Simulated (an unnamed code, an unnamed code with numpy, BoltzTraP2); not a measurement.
**BP: polar coupling, polarons and model mobilities**

Aim: how strongly do carriers in BP couple to the lattice, and what mobility can be expected?

Program: the unnamed code. Level of theory: DFT LDA, scalar-relativistic, plane waves, PAW. Results are calculated unless marked as measured.

**What experiment says.**

“Boron phosphide under pressure: in situ study by Raman scattering and X-ray diffraction” (2015, arxiv:1505.05714) reports for BP, zinc blende, by Raman scattering, 514.5 nm, backscattering (synthetic BP; powder or crystal not specified, 300 K): Raman mode (TO at Gamma (T2), ambient spectrum) 794 cm⁻¹ [very weak band; the pressure fit in the same paper quotes about 797 cm-1].

This is a report of a sequence of runs, with most program output left out.

**1. The structure**

Symmetry: F-43m, No. 216, cubic system. The conventional cell has a = 4.538 Å, b = 4.538 Å, c = 4.538 Å, α = 90.00°, β = 90.00°, γ = 90.00°. Nearest to B lie 4 P at 1.97 Å. P has 4 B at 1.97 Å nearest. Farther neighbours are not listed.

**2. Run at the given cell**

The cell keeps its given size, so that the results do not carry the functional's error in volume. Symmetry or small forces leave the ions in place.

Contents of input.yaml:

```yaml
crystal:
  lattice:
    - [0.0, 2.269, 2.269]
    - [2.269, 0.0, 2.269]
    - [2.269, 2.269, 0.0]
  atoms:
    - { symbol: B, position: [0.0, 0.0, 0.0] }
    - { symbol: P, position: [0.75, 0.75, 0.75] }
kpoints:
  mp_grid: { grid: [10, 10, 10] }
hamiltonian:
  xc: lda
scf:
  occupations: { method: gaussian, width: 0.02 }
output:
  forces: true
  stress: true
  eigenvalues: true
  populations: true
  write_density: true
  write_potential: true
  elf: true
  volumetric_format: npy
```

Command:

```sh
$ dft run input.yaml --threads 2 --pin off --max-ram 5120MiB --backend cpu --events-out ev --progress --plain --runs-dir out
```

The job ended after 1.1 s (2 threads of Arm Neoverse V1, shared host; peak memory 0.27 GiB).

This step gave:

| Item | Value |
| --- | --- |
| free energy | -876.6255 eV |
| pressure | -5.226 GPa |
| energy per atom | -438.3128 eV |
| volume per atom | 11.68 Å³ |
| VBM k | 0, 0, 0 |
| CBM k | 0, 0.4, 0.4 |
| gap on the ground-state mesh | 1.187 eV |
| direct gap on the ground-state mesh | 3.376 eV |

At this level the gap is 1.19 eV on the k-mesh of the self-consistent run, which can miss the band edges.

**3. Curvature at the band edges**

Central differences along 13 directions give the curvature at each extremum. Two step lengths are used, which the caption names.

input.yaml, the sections that differ from step 2:

```yaml
scf:
  occupations: { method: gaussian, width: 0.01 }
  n_extra_bands: 8
output:
  eigenvalues: true
  eigenstates:
    kpoints:
      - [0.0, 0.41258618, 0.41258618]
      - [0.0, 0.415475161, 0.415475161]
      - [0.002888981, 0.41258618, 0.415475161]
      - [0.002888981, 0.415475161, 0.41258618]
      - [0.002042818, 0.414628998, 0.416671815]
      - [-0.002042818, 0.414628998, 0.41258618]
      - [0.002042818, 0.416671815, 0.414628998]
      - [-0.002042818, 0.41258618, 0.414628998]
      [... 98 more points cut here ...]
checkpoint:
  read: start.run
  write: ck
  compress: false
  write_wavefunctions: false
  write_every: 100000
# crystal, kpoints, hamiltonian: as in step 2
```

Run time: 2.1 s. Hardware: 2 threads; peak memory 0.26 GiB.

Numbers from this step:

| Quantity | Value |
| --- | --- |
| gap | 1.183 eV |
| least direct gap at the extrema | 3.376 eV |

Principal masses from central differences at 0.008 and 0.03 1/Å; none where several bands meet, where no mass tensor could be fitted or where the gap at the point is too small for a parabola. Band extrema:

| band | point | k1 | k2 | k3 | valleys in the zone | degeneracy | E - E_VBM (eV) | direct gap there (eV) | m1 (m_e) | m2 (m_e) | m3 (m_e) | DOS mass of one valley (m_e) | conductivity mass (m_e) | non-parabolicity (1/eV) |
| --- | --- | --- | --- | --- | --- | --- | --- | --- | --- | --- | --- | --- | --- | --- |
| conduction | Γ-X 0.83 | 0 | 0.4126 | 0.4126 | 6 | 1 | 1.183 | 5.115 | 0.225 | 0.225 | 1.23 | 0.396 | 0.309 | - |
| valence | Γ | 0 | 0 | 0 | 1 | 3 | 0 | 3.376 | - | - | - | - | - | - |

The refined gap is 1.183 eV, 4 meV under the value on the ground-state mesh, which misses an extremum. The valence top is threefold here, which spin–orbit coupling would split.

**4. Deformation potentials**

Levels of different cells share no zero. Differences between bands need none; single edges are taken against the potential at the nuclei.

This step: DFT LDA, scalar-relativistic, plane waves, PAW (unnamed code with numpy post-processing).

This step gave:

```
bulk modulus                            : 155.8 GPa
conduction volume potential             : 2.936 eV, from the electrostatic potential at the nuclei
valence volume potential                : 1.728 eV, from the electrostatic potential at the nuclei
C11                                     : 333.6 GPa
C12                                     : 66.9 GPa
C44                                     : 183.2 GPa
shear deformation potential b           : -3.246 eV (Bir-Pikus, valence band at Γ)
shear deformation potential d           : -4.641 eV (Bir-Pikus, valence band at Γ)
Ξu of the Δ valleys                     : 12.84 eV, Herring-Vogt Xi_u of that conduction valley
volume deformation potential of the gap : 1.208 eV, dE_gap/dlnV
pressure coefficient of the gap         : -7.8 meV/GPa
```

Central differences at +-0.005; hydro per unit volume strain; trig: xy = yz = xz; mean over a degenerate set; potential at the nuclei: smooth potential under a Gaussian of 0.2 Å, mean over atoms; neither reference gives absolute potentials. Deformation, by row:

| strain | band | point | kx (Å⁻¹) | ky (Å⁻¹) | kz (Å⁻¹) | dE/d(strain), from the electrostatic potential at the nuclei (eV) | the same from the deepest semicore band (eV) | lowest branch less the mean (eV) | highest branch less the mean (eV) |
| --- | --- | --- | --- | --- | --- | --- | --- | --- | --- |
| hydro | conduction | Γ-X 0.83 | 1.143 | 0 | 0 | 2.936 | - | - | - |
| hydro | valence | Γ | 0 | 0 | 0 | 1.728 | - | 0 | 0 |
| zz | conduction | Γ-X 0.83 | 1.143 | 0 | 0 | -1.333 | - | - | - |
| zz | conduction | Γ-X 0.83 | 0 | 0 | 1.143 | 11.5 | - | - | - |
| zz | valence | Γ | 0 | 0 | 0 | 1.736 | - | -6.492 | 3.246 |
| trig | conduction | Γ-X 0.83 | 1.143 | 0 | 0 | 0.057 | - | - | - |
| trig | valence | Γ | 0 | 0 | 0 | 0.001 | - | -16.08 | 8.039 |

One per cent more volume, by uniform scaling, moves the gap of 1.18 eV by +12 meV.

**5. Zone-centre phonons and dielectric response**

The response to fields and displacements at Γ gives ε∞, the Born charges and the optical modes.

This step: DFT LDA, scalar-relativistic, plane waves, PAW (unnamed code).

input.yaml, the sections that differ from step 3:

```yaml
scf:
  occupations: { method: fixed }
output:
  eigenvalues: true
phonons:
  method: dfpt
  dielectric: true
  rigid_motions: translations
# crystal, kpoints, hamiltonian: as in step 3
# checkpoint: removed
```

Wall time 14 s (2 threads); peak memory 0.43 GiB.

This step gave:

| Quantity | Value |
| --- | --- |
| Γ frequencies | 0, 0, 0, 794.9, 794.9, 794.9 cm⁻¹ (negative: imaginary), no LO-TO term |
| point group | -43m |

ε∞:

```
9.20 0.00 0.00
0.00 9.20 0.00
0.00 0.00 9.20
```

ε₀ (ions relaxed, fixed cell):

```
9.32 0.00 0.00
0.00 9.32 0.00
0.00 0.00 9.32
```

Born charge (rows field, columns displacement) (e), principal values of the symmetric part by kind of site:

| atom | atoms with these values | low | middle | high | mean |
| --- | --- | --- | --- | --- | --- |
| B1 | 1 | -0.5377 | -0.5377 | -0.5377 | -0.5377 |
| P2 | 1 | 0.5377 | 0.5377 | 0.5377 | 0.5377 |

In full for P2:

```
0.5377 0.0000 0.0000
0.0000 0.5377 0.0000
0.0000 0.0000 0.5377
```

Transverse modes. Infrared lines, with heights relative to the strongest:

| position (cm⁻¹) | label | IR intensity ((D/A)^2/amu), degenerate modes summed, relative |
| --- | --- | --- |
| 795 | T2 | 100 |

No LO-TO term; unit eigenvectors of the mass-weighted matrix. Modes at Γ, with each element's share of the kinetic energy:

| mode | frequency (cm⁻¹) | symmetry | B % | P % |
| --- | --- | --- | --- | --- |
| 1 | 0.0 | T2 | 26 | 74 |
| 2 | 0.0 | T2 | 26 | 74 |
| 3 | 0.0 | T2 | 26 | 74 |
| 4 | 794.9 | T2 | 74 | 26 |
| 5 | 794.9 | T2 | 74 | 26 |
| 6 | 794.9 | T2 | 74 | 26 |

Displacements in mode 5 (794.9 cm⁻¹), the largest set to 1:
```
B1   0.00  1.00  0.00
P2   0.00 -0.35  0.00
```

The ions add only 0.12 to the dielectric constant, as the Born charges are small.

**6. Polaron and mobility models**

The masses and dielectric data now enter closed formulas: Feynman's polaron for polar coupling, and, with the potentials and the stiffness, relaxation times for acoustic, polar and impurity scattering.

This step: DFT LDA, scalar-relativistic, plane waves, PAW (unnamed code with numpy post-processing).

Numbers from this step:

```yaml
electron_hydrogenic_level: 48.4 meV, effective-mass donor or acceptor, conductivity mass and static constant
electron_bohr_radius: 16 Å
hole_hydrogenic_level: 53.2 meV, effective-mass donor or acceptor, conductivity mass and static constant
hole_bohr_radius: 14.5 Å
froehlich_estimate_of_the_gap_shift: -2.2 meV, zero-point, weak-coupling estimate
wannier_exciton_binding: 26, 25.3 meV, with eps_inf and with eps_static
```

Parabolic valleys; elastic rates added, polar scattering with in-scattering (Rode's ladder). Holes at 300 K, model:

| n = N_ionised (cm^-3) | mobility (cm²/Vs) | \|S\| (uV/K) | conductivity (S/cm) | power factor (uW/cm K²) |
| --- | --- | --- | --- | --- |
| 1.00e15 | 24300 | 1067 | 3.9 | 4.44 |
| 1.00e16 | 12300 | 894 | 19.7 | 15.7 |
| 1.00e17 | 3420 | 728 | 54.7 | 29 |
| 1.00e18 | 826 | 562 | 132 | 41.8 |
| 1.00e19 | 283 | 359 | 453 | 58.3 |
| 1.00e20 | 162 | 147 | 2600 | 56.2 |

Isotropic Froehlich model, one effective LO mode; binding, v, w, mass and radius near 0 K, while the mobility takes v and w at 300 K. Polarons, by row:

| carrier | Froehlich alpha | alpha hw (meV) | Feynman binding energy (meV) | v | w | model mass v²/w² (band masses) | radius (Å) | Hellwarth mobility at 300 K (cm²/Vs) |
| --- | --- | --- | --- | --- | --- | --- | --- | --- |
| electron | 0.0103 | 1.03 | 1.03 | 2.95 | 2.95 | 1 | 250 | 27600 |
| hole | 0.0117 | 1.16 | 1.16 | 2.95 | 2.95 | 1 | 208 | 22200 |

300 K, model. Table of mobility, hole, mobility by carriers:

| carriers (cm^-3) | mobility, hole, mobility (cm²/Vs) |
| --- | --- |
| 1.0e15 | 24300 |
| 1.0e16 | 12300 |
| 1.0e17 | 3420 |
| 1.0e18 | 826 |
| 1.0e19 | 283 |
| 1.0e20 | 162 |

Models at n = N_ionised = 1e16 cm^-3; no intervalley or optical deformation scattering. Table of electron mobility, Hellwarth polaron by temperature:

| temperature (K) | electron mobility, Hellwarth polaron (cm²/Vs) |
| --- | --- |
| 100 | 2.2e7 |
| 150 | 7.0e5 |
| 200 | 1.3e5 |
| 300 | 27600 |
| 400 | 13000 |
| 500 | 8410 |
| 700 | 5110 |

Models at n = N_ionised = 1e16 cm^-3; no intervalley or optical deformation scattering. Table of hole mobility by temperature; values in cm²/Vs:

| temperature (K) | Hellwarth polaron | acoustic | polar optical | impurity | total |
| --- | --- | --- | --- | --- | --- |
| 100 | 1.8e7 | 3.2e5 | 1.6e8 | 10800 | 9930 |
| 150 | 5.6e5 | 1.8e5 | 3.7e6 | 17300 | 13600 |
| 200 | 1.1e5 | 1.2e5 | 5.4e5 | 24400 | 14900 |
| 300 | 22200 | 62500 | 74000 | 40100 | 12300 |
| 400 | 10500 | 40600 | 25300 | 57500 | 8600 |
| 500 | 6770 | 29000 | 12800 | 76200 | 6120 |
| 700 | 4110 | 17500 | 5740 | 1.2e5 | 3650 |

Formulas: α = (e²/4πε₀ħ)(1/ε∞ − 1/ε₀)√(m/2ħω) with the density-of-states mass of one valley; Feynman's variational v and w at temperature (Ōsaka), with Hellwarth's mobility on the conductivity mass; acoustic rate ∝ D² kT g(E)/C; Brooks–Herring impurities; elastic rates added at each energy, and the polar term solved with its in-scattering on Rode's ladder of energies E ± ħω; hydrogenic level 13.6 eV · m/ε₀² on the conductivity mass. The relaxation-time rows were computed again from the same inputs, since a first pass had left out the in-scattering and read low.

The models took:

| Quantity | Value |
| --- | --- |
| masses from | DFT LDA, scalar-relativistic, plane waves, PAW  |
| coupling from | DFT LDA, scalar-relativistic, plane waves, PAW  |
| high-frequency dielectric tensor | 9.197  |
| static dielectric tensor | 9.317  |
| LO energy | 99.19 meV, effective (Hellwarth-Biaggio B) |
| longitudinal modulus | 373.4 GPa |
| potential reference | electrostatic potential at the nuclei  |
| electron DOS mass | 0.396 m_e, one valley and band |
| electron conductivity mass | 0.309 m_e |
| electron valleys or bands | 6  |
| hole DOS mass | 0.505 m_e, one valley and band |
| hole conductivity mass | 0.34 m_e |
| hole valleys or bands | 3  |
| hole deformation potential | 1.73 eV (0.5 at least) |

**7. Outcome**

| Item | Value |
| --- | --- |
| electron polaron | α = 0.0103, binding 1.03 meV, Hellwarth mobility (polar modes) 27600 cm²/Vs at 300 K |
| hole polaron | α = 0.0117, binding 1.16 meV, Hellwarth mobility (polar modes) 22200 cm²/Vs at 300 K |
| hole mobility, model, 300 K, 1e17 cm⁻³ | 3420 cm²/Vs |
| electron hydrogenic level | 48.4 meV, effective-mass donor or acceptor, conductivity mass and static constant |
| electron bohr radius | 16 Å |
| hole hydrogenic level | 53.2 meV, effective-mass donor or acceptor, conductivity mass and static constant |
| hole bohr radius | 14.5 Å |
| Fröhlich estimate of the gap shift | -2.2 meV, zero-point, weak-coupling estimate |
| Wannier exciton binding | 26, 25.3 meV, with eps_inf and with eps_static |

**Reading.** The relaxation-time mobilities include in-scattering, computed again from the inputs after a first pass without it. Both carriers couple weakly to the polar modes (α under 1), and a band picture holds. No relaxation-time mobility is given for the electron: the model takes no shear part into its acoustic potential for this edge. Two models stand side by side: the polaron model dresses the carrier and counts polar modes alone, while the relaxation-time model keeps the bare mass and adds acoustic and impurity scattering, so their mobilities need not agree. Hellwarth's formula also reads low where kT is well under the phonon energy, by about 3kT/2ħω. For holes at 300 K and 1e16 cm⁻³ the impurity scattering limits the model's mobility. These are closed-form models on parabolic, isotropic bands, good for trends. They leave out intervalley, optical deformation and piezoelectric scattering, so where polar coupling is weak the mobilities can be several times too high, for holes up to ten times. Semilocal functionals usually give gaps that are too small, and light masses that are too light along with them. The cell is held at the given size, where this functional leaves a pressure of -5.2 GPa; gaps, masses and elastic constants belong to that cell. Without spin–orbit coupling the valence top is threefold; the coupling would split off one band and change the heavy-hole masses.

Calculation against experiment:

| quantity | measured | LDA |
| --- | --- | --- |
| Raman mode, TO at Gamma (T2), ambient … (cm⁻¹) | 794 | 795 (+0.1 %) |

Measured values from arxiv:1505.05714 (2015).

How well it matches: The Raman mode is off by +0.1 %: good agreement. The grades are ours: good and fair within 3 and 7 % for the Raman mode. Zero-point motion and thermal motion (measured at up to 300 K) are not in the computed Raman mode.

[Launcher and loader lines and one remark on files are left out of these logs.]

[Logs are printed without paths, hosts, clocks, repeated set-up lines and the standing remarks that a program may print on its own settings, such as how far it seeks lower states.]

[Hosts, paths, dates, database ids (printed as entryN), source tags and the programs' standing remarks are cut or masked in the printed files.]
